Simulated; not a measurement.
# O_i (6-fold void) (0) in a 56-atom cell of Na2MoO4 (Fd-3m), part 2 of 2

One charge state (0) of a self-interstitial in Na2MoO4 (Fd-3m), run in a cell of 56 host atoms with 1 O put in.

Plane-wave PAW DFT, PBEsol; relaxation and single points of a defect supercell.

So far: Starting point; Relaxing the atoms, PBEsol.

## Step 3: Single point

Level of this step: plane-wave PAW DFT, PBEsol; single point of a neutral defect supercell on the structure relaxed with PBEsol.

Defect states can disperse in a cell of this size, so the energy is taken again at a 2×2×2 shifted mesh, on the relaxed structure. This run also reports how far each state near the gap is spread, and the spin density at the nuclei.

The sampling is now a 2×2×2 shifted mesh.

Input file q0_M2.point/input.yaml:

```yaml
crystal:
  checkpoint: "../q0_M2.relax.run"
  host: checkpoint
basis:
  ecutwfc: 420
  xc_grid: 2
hamiltonian:
  xc: pbesol
kpoints:
  mp_grid: { grid: [2, 2, 2], shift: [0.5, 0.5, 0.5] }
magnetization:
  spin_polarized: true
  initial_magnetization: 2
  spin_locking: { lock_magnetization: hard }
scf:
  occupations: { method: fermi_dirac, width: 0.01 }
  max_iter: 100
output:
  forces: true
  eigenvalues: true
  charged_corrections:
    epsilon: 2.94
    static_epsilon: 6.43
    defect_position: [0.397476, 0.625, 0.352524]
  eigenstates: { localisation: true }
  populations: true
  efg: {}
  band_densities: [{ bands: [v1, v1] }, { bands: [c1, c1] }]
  write_density: true
  write_potential: true
  volumetric_format: npy
checkpoint:
  read: "../q0_M2.relax.run"
  write: "../q0_M2.point.run"
  compress: false
  write_wavefunctions: false
  write_every: 100000
```

Run with:

```
dft run input.yaml --threads 4 --pin off --max-ram 7536MiB --backend cpu --events-out ev --progress --plain --runs-dir out
```

Numbers of over 12 decimals in the logs are rounded to 6 here.

The program printed:

```text
[...]
crystal.checkpoint: the structure is that of <dir>, a `relax` run, at its step 15: its result, under pbesol at a charge of 0 e; 57 atoms read, 0 with a starting moment; crystal.structure_sha256 for this input is
Mo: output.efg is read without spin–orbit coupling, which moves field gradients at and beside such atoms by some per cent and up to a factor of two; PAW files take it under magnetization.noncollinear and magnetization.spin_orbit
[...]
Crystal: 57 atoms, lattice volume = 750.032 Å³
Basis set: ecut = 420 eV, 14771 PW (Γ), exchange–correlation on 128×128×128 points (8 copies of the dense FFT grid, shifted against one another)
Bands: 285, of which v1, the nominal top of the filled ones, is band 227 counted from 1 (226 counted from 0)
Symmetry: 1 space group operations
[...]
k-points: 4 of 8 (time reversal used)
[...]
Stability of the state it starts from, as read at its close in the collinear treatment: not read negative (Ritz values of 1 − χ₀K, real part plus size of imaginary part, from 0.87 to 0.96, by its mixing steps under no symmetry); [...]
Starting moments: Σ|m| = 2 μB on 57 of 57 sites; this step starts from the density that it was given
[...]
iter 1 solved again at ethr=1.42e-7 eV; its pass at ethr=3.10e-3 eV (dr2=6.44e-4 eV) is discarded
[...]
SCF iter   6: F=-81330.887310 eV  HF=-81330.887310 eV  |F-HF|=5.87e-8  |Δ(HF+E_count)|=   3.90e-8  Δρ=1.84e-6 (↑1.41e-6 ↓1.84e-6)  dr2=8.11e-8  dr2_m=2.55e-9  M=2.000 μB ∫|m|=2.259 μB  ethr=2.20e-11  ⟨swp⟩=7.6  Hψ=11198  notcnv=0
SCF 1 converged in 6 iterations: F = -81330.887310 eV  dr2 = 8.11e-8
[...]
SCF converged after 6 iterations
[...]
Magnetization: 2.0000 μB (228.0000 up, 226.0000 down)
Absolute magnetization: 2.2614 μB (∫|ρ↑−ρ↓|, with the PAW one-centre terms)
[...]
Per-site moments (μB) at R_I (Å): [(0.000253537, 0.982725), (1.726409340602073e-5, 0.968503), (9.078011550808912e-5, 0.975667), [... 54 left out ...]
Free energy (F): -81330.887310 eV
[...]
Internal energy: -81330.887310 eV  (E = F + TS)
E sigma→0 (E₀):  -81330.887310 eV
Fermi energy:    5.406777 (↑ 6.765124, ↓ 5.219877) eV
[...]
--- Forces (eV/Å), atoms counted from 1 ---
  atom   1  Na     0.00072722     0.00154675     0.00078904
  atom   2  Na     0.00075020     0.00104183    -0.00016870
  [... 1 atom left out ...]
  atom   4  Na    -0.00052904     0.00103929    -0.00059207
  [... 15 atoms left out ...]
  atom  20  Mo     0.00463938     0.01165671     0.00758518
  [... 1 atom left out ...]
  atom  22  Mo     0.00557237    -0.02599377    -0.02639287
  [... 3 atoms left out ...]
  atom  26  O      0.01190807     0.00053008     0.00936313
  [... 3 atoms left out ...]
  atom  30  O      0.00334192    -0.00365740    -0.00549634
  [... 5 atoms left out ...]
  atom  36  O     -0.00780764     0.00400472     0.01299185
  [... 5 atoms left out ...]
  atom  42  O     -0.00133708    -0.00230305     0.00399704
  [... 6 atoms left out ...]
  atom  49  O     -0.00035508    -0.00146047     0.00157690
  [... 4 atoms left out ...]
  atom  54  O     -0.01289899     0.00642382     0.00156259
  [... 2 atoms left out ...]
  atom  57  O     -0.00264402     0.00532671     0.00533623
  max |Σ_I F_I| component: 3.21e-4 eV/Å
--- PAW observables at the nuclei: V_zz in 10²¹ V/m², potentials from the cell's mean, atoms counted from 1 ---
  [... 6 lines on atoms farther from the defect left out ...]
  atom   4  Na V_zz =    +1.127543   η = 0.3500   by run symmetry: allowed
            electrostatic potential = -978.841286 V   contact ρ = 5876.000833 e/Å³   contact ρ_s (e/Å³): all electrons -0.043227, valence -0.041998
  [... 30 lines on atoms farther from the defect left out ...]
  atom  20  Mo V_zz =    -7.016163   η = 0.5425   by run symmetry: allowed
[...]
atom  22  Mo V_zz =    -5.946568   η = 0.8696   by run symmetry: allowed
[...]
atom  26  O  V_zz =    -2.960980   η = 0.1529   by run symmetry: allowed
[...]
atom  30  O  V_zz =    +2.355667   η = 0.3910   by run symmetry: allowed
[...]
atom  36  O  V_zz =    +5.942639   η = 0.4542   by run symmetry: allowed
[...]
atom  42  O  V_zz =    +2.170129   η = 0.3848   by run symmetry: allowed
[...]
atom  49  O  V_zz =    +2.267973   η = 0.4821   by run symmetry: allowed
[...]
atom  54  O  V_zz =    -3.645007   η = 0.3731   by run symmetry: allowed
[...]
atom  57  O  V_zz =   -12.708188   η = 0.1397   by run symmetry: allowed
[...]
--- Band table (eV; the first three rows and the last of 8) ---
[...]
[... further k-points left out ...]
--- Löwdin populations: 57 sites ---
  site symbol       q [e]    m [muB]
     0     Na      8.2549     0.0002
     1     Na      8.2569    -0.0001
  [... 1 atom left out ...]
     3     Na      8.2557    -0.0042
  [... 15 atoms left out ...]
    19     Mo     12.4054    -0.0599
  [... 1 atom left out ...]
    21     Mo     12.4000    -0.0367
  [... 3 atoms left out ...]
    25      O      6.6446     0.2108
  [... 3 atoms left out ...]
    29      O      6.6883     0.0108
  [... 5 atoms left out ...]
    35      O      6.5468     0.5341
  [... 5 atoms left out ...]
    41      O      6.6751    -0.0087
  [... 6 atoms left out ...]
    48      O      6.6871     0.0058
  [... 4 atoms left out ...]
    53      O      6.6425     0.2530
  [... 2 atoms left out ...]
    56      O      6.4726     0.9776
  spilling = 0.004593 (of n_electrons = 454.000000)
--- Band densities, each state counted as filled ---
  window                                       electrons  max residual (eV)  cut levels
  bands: [v1, v1]                    1.000000 + 1.000000             1.6e-4           0
  bands: [c1, c1]                    1.000000 + 1.000000             1.5e-4           0
```

The job ended after 3.5 min (4 threads of Arm Neoverse N1, shared host; peak memory 4.3 GiB).

The column dr2 measures how far the density is from self-consistency, as an energy; F and HF (Harris–Foulkes) agree once it is small.

Under PBEsol at a 2×2×2 shifted mesh the largest force component on this structure is 0.03 eV/Å.

States next to the filling edge at the first k-point, on the run's own zero (eigenstates.tsv). The participation number counts the atoms that a state is spread over, of 57; bands count from 0.

| spin | band | energy (eV) | occupation | participation | largest share on | share |
| --- | --- | --- | --- | --- | --- | --- |
| down | 220 | 4.207 | 1.00 | 24.5 | O53 | 0.09 |
| down | 221 | 4.221 | 1.00 | 25.4 | O25 | 0.09 |
| down | 222 | 4.231 | 1.00 | 26.5 | O51 | 0.08 |
| down | 223 | 4.275 | 1.00 | 15.1 | O27 | 0.17 |
| down | 224 | 4.308 | 1.00 | 21.6 | O56 | 0.10 |
| down | 225 | 4.647 | 1.00 | 8.6 | O57 | 0.18 |
| down | 226 | 5.780 | 0.00 | 3.2 | O57 | 0.52 |
| down | 227 | 6.331 | 0.00 | 3.9 | O36 | 0.37 |
| down | 228 | 8.571 | 0.00 | 7.1 | Mo22 | 0.28 |
| down | 229 | 8.600 | 0.00 | 4.4 | Mo20 | 0.44 |
| down | 230 | 8.692 | 0.00 | 7.1 | Mo22 | 0.34 |
| up | 222 | 4.213 | 1.00 | 24.9 | O33 | 0.09 |
| up | 223 | 4.225 | 1.00 | 25.4 | O25 | 0.07 |
| up | 224 | 4.233 | 1.00 | 25.8 | O25 | 0.07 |
| up | 225 | 4.269 | 1.00 | 16.3 | O39 | 0.16 |
| up | 226 | 4.511 | 1.00 | 6.6 | O57 | 0.25 |
| up | 227 | 5.032 | 1.00 | 4.7 | O36 | 0.33 |
| up | 228 | 8.496 | 0.00 | 6.3 | Mo22 | 0.30 |
| up | 229 | 8.569 | 0.00 | 4.3 | Mo20 | 0.45 |
| up | 230 | 8.620 | 0.00 | 5.4 | Mo22 | 0.40 |
| up | 231 | 8.768 | 0.00 | 11.7 | Mo20 | 0.20 |
| up | 232 | 8.815 | 0.00 | 16.8 | Mo19 | 0.11 |

Under PBEsol at the first k-point of a 2×2×2 shifted mesh, the highest filled state is spin up, spread over 5 of 57 atoms, and the lowest empty one, 0.75 eV above it, is spin down, spread over 3 of 57 atoms.

Löwdin populations of the atoms near the centre, and their excess over far atoms of the same element, which can also hold differences between inequivalent host sites (the log counts sites from 0):

| atom | distance from the centre (Å) | electrons | excess |
| --- | --- | --- | --- |
| O57 | 0.78 | 6.473 | -0.227 |
| Mo22 | 1.94 | 12.400 | -0.020 |
| Mo20 | 1.97 | 12.405 | -0.015 |
| O54 | 2.17 | 6.642 | -0.057 |
| O49 | 2.23 | 6.687 | -0.013 |
| O42 | 2.32 | 6.675 | -0.025 |
| O30 | 2.39 | 6.688 | -0.011 |
| O26 | 2.40 | 6.645 | -0.055 |

The largest moments in the atoms' spheres: O57 0.88, O36 0.45, O54 0.21, O26 0.18, O46 0.06, Mo20 -0.02 μB.

Contact couplings A = (2/3) μ0 ge μB gN μN ρs / (2S h), for each element's most abundant magnetic isotope:

| atom | isotope | distance from the centre (Å) | contact spin density (e/Å³) | A (MHz) |
| --- | --- | --- | --- | --- |
| O36 | 17O | 2.47 | 0.389 | -17.5 |
| O57 | 17O | 0.78 | 0.368 | -16.5 |
| Mo20 | 95Mo | 1.97 | -0.523 | 11.3 |
| Mo22 | 95Mo | 1.94 | -0.406 | 8.8 |
| O54 | 17O | 2.17 | 0.194 | -8.7 |
| O26 | 17O | 2.40 | 0.152 | -6.8 |
| Na4 | 23Na | 2.94 | -0.0432 | -3.8 |
| Na8 | 23Na | 3.09 | -0.0369 | -3.2 |
| O46 | 17O | 3.71 | 0.0478 | -2.1 |
| O27 | 17O | 4.90 | 0.0386 | -1.7 |

Spin density in the ac plane at fractional y = 0.625, through the centre, with atoms of Na and O within 0.45 Å of it.

Ten even steps from '0' (-0.09 × 1e-1 e/Å³) to '9' (7.57 × 1e-1 e/Å³), each cell a mean:
```
0000000000000000000000000
0000000000000000000000000
0000000000000000000000000
0000000000000000000000000
0000000000000000000000000
0000000000000000000000000
0000000000000000000000000
0000000000000000000000000
0000000000000000000000000
0000000000000000000000000
0000000000000000000000000
0000000000000000000000000
0000000000000000000000000
0000000000000003410000000
0000000000002003510000000
0000000000159200100000000
0000000000289200000000000
0000000000022100000000000
0000000000000000000000000
0000000012100000000000000
0000000126200000000000000
0000000241100000000000000
0000000110000000000000000
0000000000000000000000000
```
Columns run along a (9.1 Å), rows up along c (9.1 Å). Atoms in or near the plane, at fractional coordinates: Na at (0.12, 0.63), Na at (0.63, 0.12), Na at (0.38, 0.87), Na at (0.89, 0.37), O at (0.38, 0.62), O at (0.89, 0.11), O at (0.11, 0.89), O at (0.66, 0.41), O at (0.14, 0.37), O at (0.64, 0.86), O at (0.35, 0.12), O at (0.87, 0.64), O at (0.47, 0.33).

Electrostatic potential energy in the ac plane at fractional y = 0.625, through the centre, with atoms of Na and O within 0.45 Å of it. With pseudopotentials it is smooth inside the atoms' cores, unlike the true potential.

Ten even steps from '_' (-46 eV) to '@' (11 eV), each cell a mean:
```
%%%%%%%%@@@@@@@@@@%%%%@@@@@@@@@@@@@@@@@@@@@@@@%%%%
%%**--::**@@@@%%**--++%%@@@@@@****%%@@@@@@@@@@@@%%
@@++..__==@@@@##::____**@@@@**::..==@@@@@@@@@@@@@@
@@##----**@@@@%%--__..**@@@@**..__--%%@@@@@@@@@@@@
@@@@%%%%@@@@@@%%##++**%%@@@@%%++==##%%%%%%@@@@@@@@
@@@@@@@@@@@@@@@@@@%%@@@@@@@@@@@@@@%%%%%%%%@@@@@@@@
@@@@%%%%%%@@@@@@@@@@@@@@@@@@@@@@@@%%%%%%%%##%%@@@@
@@%%==::++%%@@@@%%++**%%@@@@@@@@@@@@%%%%++::--##@@
@@**____..##@@@@==....**@@@@@@@@@@@@@@@@==__..++@@
@@##::__--%%@@@@++....++@@@@@@@@@@@@@@@@##----##@@
@@%%##**##@@@@@@%%++++%%%%%%@@@@@@@@@@@@@@%%@@@@@@
@@@@@@@@@@@@@@@@@@@@@@%%%%%%%%@@@@@@@@@@@@@@@@@@@@
@@@@@@@@@@@@@@@@@@@@@@%%%%%%@@%%####@@@@@@%%%%%%@@
@@@@%%++**@@@@@@@@@@@@%%%%%%@@**--==%%@@%%++--++%%
@@@@==....**@@@@@@@@%%**++%%@@**==++%%@@##..____**
@@@@==....**@@@@@@@@##--::##@@@@%%%%@@@@##::__..##
@@@@%%++++%%%%%%@@@@##====##@@@@@@@@@@@@%%##++**%%
@@@@@@@@%%%%##%%%%@@@@%%%%@@@@@@@@@@@@@@@@@@@@@@@@
@@@@@@@@@@%%%%%%%%@@@@@@@@@@@@%%%%%%@@@@@@@@@@@@@@
@@@@@@@@@@@@%%##==++%%@@@@@@**----##@@@@@@##++##@@
@@@@@@@@@@@@@@++....++@@@@%%--____==%%@@%%--..--%%
@@@@@@@@@@@@@@++....++@@@@%%==____++%%@@##::__::##
%%%%@@@@@@@@@@%%****%%@@@@@@%%****%%@@@@@@**==**%%
%%%%@@@@@@@@@@@@@@@@@@@@@@@@@@@@@@@@@@@@@@@@@@%%%%
```
Columns run along a (9.1 Å; values clipped at the 3rd and 97th percentile), rows up along c (9.1 Å). Atoms in or near the plane, at fractional coordinates: Na at (0.12, 0.63), Na at (0.63, 0.12), Na at (0.38, 0.87), Na at (0.89, 0.37), O at (0.38, 0.62), O at (0.89, 0.11), O at (0.11, 0.89), O at (0.66, 0.41), O at (0.14, 0.37), O at (0.64, 0.86), O at (0.35, 0.12), O at (0.87, 0.64), O at (0.47, 0.33).

Valence density in the ac plane at fractional y = 0.625, through the centre, with atoms of Na and O within 0.45 Å of it. It is the smooth field of the valence electrons, not physical close to the nuclei.

Values in e/Å³, 13 rows by 16 columns, each cell a mean:
```
 1  2  2  0  0  1  1  0  0  0  1  0  0  0  0  0
 1  4  4  1  0  7 12  1  0  3  5  2  0  0  0  0
 0  1  1  0  0  1  2  0  0  1  2  1  0  0  0  0
 0  0  1  0  0  0  0  0  0  0  0  0  0  1  1  0
 0  7 11  1  0  2  5  1  0  0  0  0  1  4  5  1
 0  2  4  0  0  2  3  1  0  0  0  0  0  1  1  0
 0  0  0  0  0  0  0  0  0  0  1  0  0  0  0  0
 0  1  3  1  0  0  0  1  1  1  3  2  0  2  8  2
 0  2  5  2  0  0  1  3  2  0  1  0  0  3 10  2
 0  0  1  0  0  0  0  1  0  0  0  0  0  0  0  0
 0  0  0  0  1  2  1  0  0  2  4  0  0  1  2  1
 0  0  0  0  1  5  3  0  0  6 11  1  0  3  6  2
 0  0  0  0  0  1  1  0  0  0  1  0  0  1  1  1
```
Columns run along a (9.1 Å), rows up along c (9.1 Å). Atoms in or near the plane, at fractional coordinates: Na at (0.12, 0.63), Na at (0.63, 0.12), Na at (0.38, 0.87), Na at (0.89, 0.37), O at (0.38, 0.62), O at (0.89, 0.11), O at (0.11, 0.89), O at (0.66, 0.41), O at (0.14, 0.37), O at (0.64, 0.86), O at (0.35, 0.12), O at (0.87, 0.64), O at (0.47, 0.33).

## Step 4: Outcome

```json
{
 "charge": "0",
 "total moment": "2.00 μB, locked in the input",
 "energy over the lowest state of this charge, uncorrected": "1.58 eV",
 "energy gained in the first finished relaxation of this state as set up": "2.79 eV, from the start as set up",
 "largest displacement from the places given at the start": "0.78 Å",
 "neighbours of O57": "O 2.04, Mo 2.18, Mo 2.21, O 2.25, O 2.27, Na 2.40, Na 2.42 Å",
 "highest filled state at the first k-point": "spin up, spread over 5 of 57 atoms",
 "lowest empty state at the first k-point": "0.75 eV above it, spin down, spread over 3 of 57 atoms",
 "largest moment in an atom's sphere": "0.88 μB on O57",
 "largest contact hyperfine coupling": "-17.5 MHz (17O, O36)"
}
```

In words: At charge 0 the cell relaxes by 2.79 eV from its start (a figure that depends in part on that start) in its first finished relaxation; after the last one (PBEsol) atoms stand up to 0.78 Å from the places given at the start; at the first k-point the highest filled state is spread over 5 of 57 atoms and the lowest empty one lies 0.75 eV above it. Another run of this charge, with another spin or start, lies 1.58 eV lower under PBEsol at a 2×2×2 shifted mesh, so this is not the ground state. The energy fell by 2.788 eV from the randomly displaced start; against the sites as typed, O57 ends farthest off, by 0.78 Å, once the mean shift is taken out. O57 ends 0.78 Å from where it was put, so the defect's name tells the start alone. What this leaves open: PBEsol makes the gap too small and tends to spread out bound carriers.

[Logs are printed without paths, hosts, clocks, repeated set-up lines and the standing remarks that a program may print on its own settings, such as how far it seeks lower states.]

[Hosts, paths, dates, database ids (printed as entryN), source tags and the programs' standing remarks are cut or masked in the printed files.]

[A defect's name tells the site on which it was built; relaxed atoms can leave that site.]

[For some hosts the program warned that the k-mesh of the response run may be too coarse for force constants and the static dielectric constant; such warnings are not shown here.]
